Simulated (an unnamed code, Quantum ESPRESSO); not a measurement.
**KBr (Pm-3m): phonons by linear response**

How does KBr (Pm-3m) vibrate, and is this structure a minimum?

Method: DFT LDA, scalar-relativistic, plane waves, JTH PAW pseudopotentials, in Quantum ESPRESSO 7.5.

This is a report of a sequence of runs, with most program output left out.

**1. Starting point**

The structure is cubic, space group Pm-3m (No. 221). The conventional cell has a = 4.043 Å, b = 4.043 Å, c = 4.043 Å, α = 90.00°, β = 90.00°, γ = 90.00°. Nearest to K lie 8 Br at 3.50 Å. Nearest to Br lie 8 K at 3.50 Å. Farther neighbours and most contacts between anions are not listed.

**2. A first look**

Before anything dear is run, a loose run with smearing shows whether this is a metal and how far the cell is from rest.

probe.in

```
&CONTROL
  calculation = 'scf'
  prefix      = 'x'
  outdir      = './tmp'
  pseudo_dir  = './pseudo'
  tprnfor     = .true.
  tstress     = .true.
  verbosity   = 'high'
/
&SYSTEM
  ibrav       = 0
  nat         = 2
  ntyp        = 2
  ecutwfc     = 40.0
  ecutrho     = 200.0
  occupations = 'smearing'
  smearing    = 'gaussian'
  degauss     = 0.01
/
&ELECTRONS
  conv_thr         = 1.0d-07
  mixing_beta      = 0.7
  electron_maxstep = 100
/
ATOMIC_SPECIES
 K      39.0983  K.upf
 Br     79.9040  Br.upf
CELL_PARAMETERS angstrom
     4.043499000    0.000000000    0.000000000
     0.000000000    4.043499000    0.000000000
     0.000000000    0.000000000    4.043499000
ATOMIC_POSITIONS crystal
 K      0.000000000   0.000000000   0.000000000
 Br     0.500000000   0.500000000   0.500000000
K_POINTS automatic
 4 4 4 0 0 0
```

Started as:

```console
$ OMP_NUM_THREADS=1 mpirun -n 2 pw.x -nk 2 -in probe.in > probe.out
```

Elapsed: 4.1 s, on 2 MPI ranks of Intel Xeon Platinum 8488C (Sapphire Rapids), shared host; 6.9 s of CPU time.

Numbers from this step:

| Quantity | Value |
| --- | --- |
| volume per atom | 33.06 Å³ |
| pressure | -2.562 GPa |
| gap on the k-mesh | 3.464 eV |

A gap of 3.5 eV opens on this mesh, so the crystal is taken as an insulator; the start stands at -2.6 GPa.

**3. Relaxing the cell and atoms**

Frequencies change by per cents with a per cent of volume, so the structure is first brought to rest at this level of theory.

relax.in

```
&CONTROL
  calculation   = 'vc-relax'
  prefix        = 'x'
  outdir        = './tmp'
  pseudo_dir    = './pseudo'
  tprnfor       = .true.
  tstress       = .true.
  forc_conv_thr = 2.0d-05
  etot_conv_thr = 1.0d-07
  nstep         = 40
/
&SYSTEM
  ibrav       = 0
  nat         = 2
  ntyp        = 2
  ecutwfc     = 40.0
  ecutrho     = 200.0
  occupations = 'fixed'
  nbnd        = 10
/
&ELECTRONS
  conv_thr         = 1.0d-11
  mixing_beta      = 0.7
  electron_maxstep = 100
/
&IONS
/
&CELL
  press_conv_thr = 0.1
/
ATOMIC_SPECIES
 K      39.0983  K.upf
 Br     79.9040  Br.upf
CELL_PARAMETERS angstrom
     4.043499000    0.000000000    0.000000000
     0.000000000    4.043499000    0.000000000
     0.000000000    0.000000000    4.043499000
ATOMIC_POSITIONS crystal
 K      0.000000000   0.000000000   0.000000000
 Br     0.500000000   0.500000000   0.500000000
K_POINTS automatic
 6 6 6 0 0 0
```

Started as:

```console
$ OMP_NUM_THREADS=1 mpirun -n 2 pw.x -nk 2 -in relax.in > relax.out
```

Elapsed: 34 s, on 2 MPI ranks; 67 s of CPU time.

Step by step:

```
step  energy less that of the first step (eV)  largest force (eV/Å)  pressure (GPa)  volume (Å³)
   1                                   0.0000                0.0000           -2.60        66.11
   2                                  -0.0138                0.0000           -2.46        65.24
   3                                  -0.0328                0.0000           -2.24        63.94
   4                                  -0.0572                0.0000           -1.84        62.04
   5                                  -0.0830                0.0000           -1.08        59.25
   6                                  -0.0929                0.0000            0.29        55.65
   7                                  -0.0935                0.0000           -0.03        56.37
   8                                  -0.0935                0.0000            0.00        56.30
   9                                  -0.0935                0.0000            0.00        56.30
  10                                  -0.0927                0.0000            0.01        56.30
```

```
conventional cell, symmetrised  before  after   change
                         a (Å)   4.043  3.833   -5.2 %
                         b (Å)   4.043  3.833   -5.2 %
                         c (Å)   4.043  3.833   -5.2 %
              volume (Å³/atom)   33.06  28.15  -14.8 %
```

Final coordinates:

```
CELL_PARAMETERS angstrom
3.83270 0.00000 0.00000
0.00000 3.83270 0.00000
0.00000 0.00000 3.83270
ATOMIC_POSITIONS crystal
K 0.00000 0.00000 0.00000
Br 0.50000 0.50000 0.50000
```

The last row of the table of steps is pw.x's closing run on a basis chosen anew for the final cell, so its energy can jump.

This step gave:

```
volume per atom   : 28.15 Å³
pressure          : 0.01 GPa
gap on the k-mesh : 4.010 eV
```

The volume changes by -14.8 % from the cell with which this run began.

**4. Ground state**

Perturbation theory inherits every error of the wavefunctions, so the threshold is set near the limit of the arithmetic. With a gap, occupations are fixed, which also allows the response to an electric field.

scf.in

```
&CONTROL
  calculation = 'scf'
  prefix      = 'x'
  outdir      = './tmp'
  pseudo_dir  = './pseudo'
  tprnfor     = .true.
  tstress     = .true.
/
&SYSTEM
  ibrav       = 0
  nat         = 2
  ntyp        = 2
  ecutwfc     = 40.0
  ecutrho     = 200.0
  occupations = 'fixed'
  nbnd        = 10
/
&ELECTRONS
  conv_thr         = 1.0d-12
  mixing_beta      = 0.7
  electron_maxstep = 100
/
ATOMIC_SPECIES
 K      39.0983  K.upf
 Br     79.9040  Br.upf
CELL_PARAMETERS angstrom
     3.832695649    0.000000000    0.000000000
     0.000000000    3.832695649    0.000000000
     0.000000000    0.000000000    3.832695649
ATOMIC_POSITIONS crystal
 K      0.000000000   0.000000000   0.000000000
 Br     0.500000000   0.500000000   0.500000000
K_POINTS automatic
 6 6 6 0 0 0
```

Started as:

```console
$ OMP_NUM_THREADS=1 mpirun -n 2 pw.x -nk 2 -in scf.in > scf.out
```

The job ended after 6.9 s (2 MPI ranks; 11 s of CPU time).

The cell stands at 0.01 GPa, close enough for phonons.

**5. Phonons on a q mesh**

Linear response treats each wavevector in the unit cell, with no supercell; the 2×2×2 mesh fixes the range of the force constants to be had.

ph.in

```
phonons
&INPUTPH
  prefix = 'x'
  outdir = './tmp'
  fildyn = 'x.dyn'
  tr2_ph = 1.0d-18
  epsil  = .true.
  ldisp  = .true.
  nq1    = 2
  nq2    = 2
  nq3    = 2
/
```

Started as:

```console
$ OMP_NUM_THREADS=1 mpirun -n 2 ph.x -nk 2 -in ph.in > ph.out
```

Elapsed: 5 min, on 2 MPI ranks; 6.5 min of CPU time.

This step gave:

| Item | Value |
| --- | --- |
| miss of the charge sum rule | 0.007100 e |
| largest acoustic frequency at the zone centre before the sum rule | 1.8 cm⁻¹ |
| highest optical zone-centre mode (no LO-TO term) | 106.3 cm⁻¹ |
| lowest optical zone-centre mode | 106.3 cm⁻¹ |
| mean high-frequency dielectric constant | 3.147 |
| largest Born charge in size (third of the trace) | 1.203 e |
| lowest mode on the q mesh (acoustic ones at the zone centre apart) | 49.34 cm⁻¹ |

Frequencies (cm⁻¹) at each irreducible wavevector; negative means imaginary. Frequencies by wavevector:

```
 q (fractions)  star  mode 1  mode 2  mode 3  mode 4  mode 5  mode 6
         0 0 0     1     1.8     1.8     1.8   106.3   106.3   106.3
      0 0 -0.5     3   57.79   57.79   81.52   81.52   110.6     157
   0 -0.5 -0.5     3   49.34   76.26   85.54   85.54   130.3   130.3
-0.5 -0.5 -0.5     1   96.48   96.48   96.48   117.7   117.7   117.7
```

Optical modes; normalised displacements of the dynamical-matrix file. The modes at Γ (shares of kinetic energy by element, %):

```
mode  frequency (cm⁻¹)  symmetry  K %  Br %
   1             106.3       T1u   67    33
   2             106.3       T1u   67    33
   3             106.3       T1u   67    33
```

Displacements in mode 2 (106.3 cm⁻¹), the largest set to 1:
```
K1   0.00 -0.44 -1.00
Br2  0.00  0.22  0.49
```

Born charge (rows field, columns displacement), before the sum rule (e), principal values of the symmetric part by kind of site:

```
atom  atoms with these values    low  middle   high   mean
  K1                        1   1.20    1.20   1.20   1.20
 Br2                        1  -1.20   -1.20  -1.20  -1.20
```

In full for Br2:

```
-1.20  0.00  0.00
 0.00 -1.20  0.00
 0.00  0.00 -1.20
```

High-frequency dielectric tensor:

```
3.15 0.00 0.00
0.00 3.15 0.00
0.00 0.00 3.15
```

The acoustic modes at Γ come out as far as 1.8 cm⁻¹ from zero, where they should vanish, a small numerical error; the Born charges miss their sum rule by 0.0071 e, which is good.

**6. Fourier transform to real space**

The dynamical matrices of the mesh are Fourier-transformed to force constants in real space, after the long-range dipole part is taken out.

q2r.in

```
&INPUT
  fildyn = 'x.dyn'
  zasr   = 'crystal'
  flfrc  = 'x.fc'
/
```

Started as:

```console
$ q2r.x < q2r.in > q2r.out
```

The job ended after 1.1 s (1 thread).

**7. Dispersion**

From the force constants any wavevector is cheap; points of the mesh come back as solved, but for the sum rule and, in polar crystals, the LO-TO term at Γ; the rest is interpolation.

matdyn.in

```
&INPUT
  asr              = 'crystal'
  flfrc            = 'x.fc'
  flfrq            = 'x.freq'
  flvec            = 'x.modes'
  q_in_band_form   = .true.
  q_in_cryst_coord = .true.
/
8
  0.0000000   0.0000000   0.0000000  12  ! GAMMA
  0.0000000   0.5000000   0.0000000  12  ! X
  0.5000000   0.5000000   0.0000000  12  ! M
  0.0000000   0.0000000   0.0000000  12  ! GAMMA
  0.5000000   0.5000000   0.5000000  12  ! R
  0.0000000   0.5000000   0.0000000   1  ! X
  0.5000000   0.5000000   0.5000000  12  ! R
  0.5000000   0.5000000   0.0000000   1  ! M
```

Started as:

```console
$ matdyn.x -in matdyn.in > matdyn.out
```

Run time: 1.2 s. Hardware: 1 thread.

Read from the output:

```yaml
lowest_frequency_on_the_path: 0 cm⁻¹
```

Matdyn.x, sum rule crystal. Phonon branches along the path, in cm⁻¹:

```
    point  branch 1  branch 2  branch 3  branch 4  branch 5  branch 6
        Γ         0         0         0       106       106       163
  halfway        34        34        74        97        97       162
        X        58        58        82        82       111       157
  halfway        54        79        79        92       115       141
        M        49        76        86        86       130       130
  halfway        42        60        88        90       122       138
        Γ         0         0         0       106       106       163
  halfway        66        66        91       113       113       124
        R        96        96        96       118       118       118
  halfway        77        77        89        98       115       132
        X        58        58        82        82       111       157
jump to R        96        96        96       118       118       118
  halfway        77        89        89        99       125       125
        M        49        76        86        86       130       130
```

All branches are real along the path.

**8. Density of states**

Sums over the zone need many more wavevectors than were solved, so the interpolation is sampled on a dense mesh.

matdyn.in

```
&INPUT
  asr    = 'crystal'
  flfrc  = 'x.fc'
  dos    = .true.
  fldos  = 'x.dos'
  nk1    = 12
  nk2    = 12
  nk3    = 12
  deltaE = 1.0
/
```

Started as:

```console
$ matdyn.x -in matdyn.in > matdyn.out
```

Wall time 2 s (1 thread).

This step gave:

```
share of modes beyond 3i cm⁻¹ on the dense interpolated mesh : 0
zero-point energy per atom                                   : 17.35 meV
heat capacity at 300 K                                       : 24.49 J/(mol atoms K)
vibrational entropy at 300 K                                 : 46.67 J/(mol atoms K)
```

The phonon density of states has structure finer than the step of the table below, so its rows give means over 5 cm⁻¹, whole bins alone (the curve runs from 0 to 163 cm⁻¹). Peaks (cm⁻¹: height): total 54.0: 0.0616, 90.0: 0.168, 95.0: 0.104, 119.0: 0.0759; Br 54.0: 0.0546, 90.0: 0.105, 95.0: 0.0635, 110.0: 0.0260; K 89.0: 0.0641, 108.0: 0.0370, 119.0: 0.0582, 123.0: 0.0506.

Tetrahedra. Phonon density of states against wavenumber; means over each step; values in 1/cm⁻¹/cell:

```
wavenumber (cm⁻¹)    total       Br        K
                5   1.2e-4   8.5e-5   3.9e-5
               10   4.9e-4   3.3e-4   1.6e-4
               15  0.00141   9.6e-4   4.5e-4
               20  0.00263  0.00180   8.3e-4
               25  0.00473  0.00327  0.00146
               30  0.00752  0.00526  0.00225
               35   0.0109  0.00779  0.00314
               40   0.0153   0.0112  0.00414
               45   0.0220   0.0166  0.00535
               50   0.0399   0.0332  0.00666
               55   0.0572   0.0505  0.00672
               60   0.0456   0.0398  0.00579
               65   0.0410   0.0355  0.00549
               70   0.0390   0.0333  0.00571
               75   0.0440   0.0347  0.00935
               80   0.0655   0.0370   0.0285
               85    0.101   0.0494   0.0520
               90    0.134   0.0784   0.0556
               95   0.0885   0.0506   0.0380
              100   0.0458   0.0138   0.0320
              105   0.0459   0.0150   0.0309
              110   0.0528   0.0211   0.0318
              115   0.0499   0.0146   0.0353
              120   0.0597   0.0134   0.0463
              125   0.0573  0.00990   0.0474
              130   0.0501  0.00688   0.0433
              135   0.0290  0.00251   0.0265
              140   0.0227  0.00207   0.0206
              145   0.0205  0.00227   0.0182
              150   0.0192  0.00253   0.0166
              155   0.0176  0.00283   0.0148
              160  0.00696  0.00179  0.00517
```

Harmonic thermodynamic functions per atom, summed over the density of states scaled to three modes an atom; melting is ignored. Thermodynamic functions:

```
T (K)  F_vib (meV/atom)  S (J/mol-atom/K)  C_V (J/mol-atom/K)
    0             17.35                 0                   0
   50             15.97             8.335               14.28
  100              8.22             20.97               21.31
  200            -22.53             36.84               23.95
  300            -66.14             46.67               24.49
  400            -118.3             53.75               24.69
  500              -177             59.27               24.78
  600            -240.8             63.79               24.83
  700              -309             67.62               24.86
  800            -380.8             70.94               24.88
  900            -455.9             73.87               24.89
 1000            -533.9              76.5                24.9
```

At 300 K the heat capacity has reached 98 % of the Dulong-Petit value.

**9. Modes with the sum rule**

A rigid shift of the crystal must cost nothing, but grids and finite bases break this; the acoustic sum rule is imposed before the matrix is diagonalised again. With Born charges the intensities follow, and the static dielectric tensor.

dynmat.in

```
&INPUT
  fildyn = 'x.dyn1'
  asr    = 'simple'
  lperm  = .true.
/
```

Started as:

```console
$ dynmat.x -in dynmat.in > dynmat.out
```

Run time: 1.1 s. Hardware: 1 thread.

Numbers from this step:

```yaml
mean_static_dielectric_constant: 7.390
```

Zone-centre frequencies as printed; negative means imaginary. Modes:

```
mode  frequency (cm⁻¹)
   1                 0
   2                 0
   3                 0
   4             106.3
   5             106.3
   6             106.3
```

Degenerate modes summed, no LO-TO term. Lines of the infrared spectrum (strongest = 100):

```
position (cm⁻¹)  lines merged  label  IR intensity, relative
            106             3    T1u                     100
```

Static dielectric tensor (ions relaxed, fixed cell):

```
7.39 0.00 0.00
0.00 7.39 0.00
0.00 0.00 7.39
```

The rule moves no optical mode by more than 0.1 cm⁻¹.

**10. Sum rules set otherwise: a sum rule for molecules or wires on a crystal**

This rule also removes rotations, which suits molecules and not a crystal; it is tried to see the harm.

dynmat.in

```
&INPUT
  fildyn = 'x.dyn1'
  asr    = 'zero-dim'
  lperm  = .true.
/
```

Started as:

```console
$ dynmat.x -in dynmat.in > dynmat.out
```

The job ended after 1.1 s (1 thread).

The run ended normally, but on settings that are not sound.

The fault: a sum rule for molecules or wires on a crystal; 2 optical modes are projected out to zero frequency, as if they were rotations, and the static dielectric tensor is spoilt.

For a crystal the rule has to be 'simple' or 'crystal'.

Zone-centre frequencies as printed; negative means imaginary. Modes:

```
mode  frequency (cm⁻¹)
   1                 0
   2                 0
   3                 0
   4                 0
   5                 0
   6             106.3
```

**11. Modes along a direction of q (1 0 0)**

A longitudinal polar mode sets up a macroscopic field that stiffens it; the term hangs on the direction from which q goes to zero.

dynmat.in

```
&INPUT
  fildyn = 'x.dyn1'
  asr    = 'simple'
  q(1)   = 1.0
  q(2)   = 0.0
  q(3)   = 0.0
/
```

Started as:

```console
$ dynmat.x -in dynmat.in > dynmat.out
```

Wall time 0.99 s (1 thread).

Read from the output:

```yaml
highest_mode_moved_by_the_lo_to_term: 162.8 cm⁻¹
```

Zone-centre frequencies as printed; negative means imaginary. Modes:

```
mode  frequency (cm⁻¹)
   1                 0
   2                 0
   3                 0
   4             106.3
   5             106.3
   6             162.8
```

The field moves one mode, from 106 to 163 cm⁻¹; the others stay.

[end of part 1 of 2]

[Host names and launcher messages were left out of these logs when they were recorded.]

[Logs are printed without paths, hosts, clocks, repeated set-up lines and the standing remarks that a program may print on its own settings, such as how far it seeks lower states.]

[Hosts, paths, dates, database ids (printed as entryN), source tags and the programs' standing remarks are cut or masked in the printed files.]
